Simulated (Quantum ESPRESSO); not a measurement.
# Li2O: pressure against volume, fitted and tested on a withheld row

System: Li2O, 2 Li and 1 O in the cell, space group Fm-3m. From the study “Li2O (Fm-3m): the LO frequency by hand”.

Method: DFT LDA, scalar-relativistic, plane waves, PseudoDojo norm-conserving pseudopotentials (Quantum ESPRESSO 7.5). Settings shared by all rows: cutoff 92 Ry, 8×8×8 k-mesh, fixed occupations, SCF threshold 1.00e-12 Ry.

Each row is one run; the cell is scaled evenly and the fractional positions agree within 0.0002.

Computed values, one withheld (times on 4 MPI ranks of Arm Neoverse V1, shared host):

```csv
volume (Å³/atom),pressure (GPa),time
7.0958,6.59,3.2 s
7.3222,3.05,3.6 s
7.5487,0.00,3.9 s
7.7751,?,4.1 s
8.0016,-4.90,4 s
```

Fit the rows given and predict the pressure at volume = 7.7751 Å³/atom.

**Law.** The bulk modulus is B = −dP/d ln V, and it changes with volume, so the pressure is fitted as a parabola in u = ln(V/7.5487). In symbols, P = c0 + c1 u + c2 u², with pressure in GPa.

**Fit.** Least squares on 4 rows gives c0 = -0.0071908, c1 = -94.9219 and c2 = 188.28.

```csv
volume (Å³/atom),u,computed,fit,computed − fit
7.0958,-0.061872,6.59,6.587,0.003
7.3222,-0.030465,3.05,3.059,-0.009
7.5487,0,0.00,-0.007,0.007
8.0016,0.058266,-4.90,-4.899,-0.001
```

At V = 7.5487, where u = 0, the slope gives B = −dP/d ln V = 94.9 GPa. The fit crosses zero pressure at u = -7.6e-5, V = 7.548 Å³/atom.

**Prediction.** At volume = 7.7751 Å³/atom, u = 0.029551, so the law predicts -2.648 GPa. The computed value is -2.63 GPa, 0.018 above the prediction (0.7 % of it). The row lies between fitted rows, so this is an interpolation.

[Host names and launcher messages were left out of these logs when they were recorded.]

[Logs are printed without paths, hosts, clocks, repeated set-up lines and the standing remarks that a program may print on its own settings, such as how far it seeks lower states.]

[Hosts, paths, dates, database ids (printed as entryN), source tags and the programs' standing remarks are cut or masked in the printed files.]
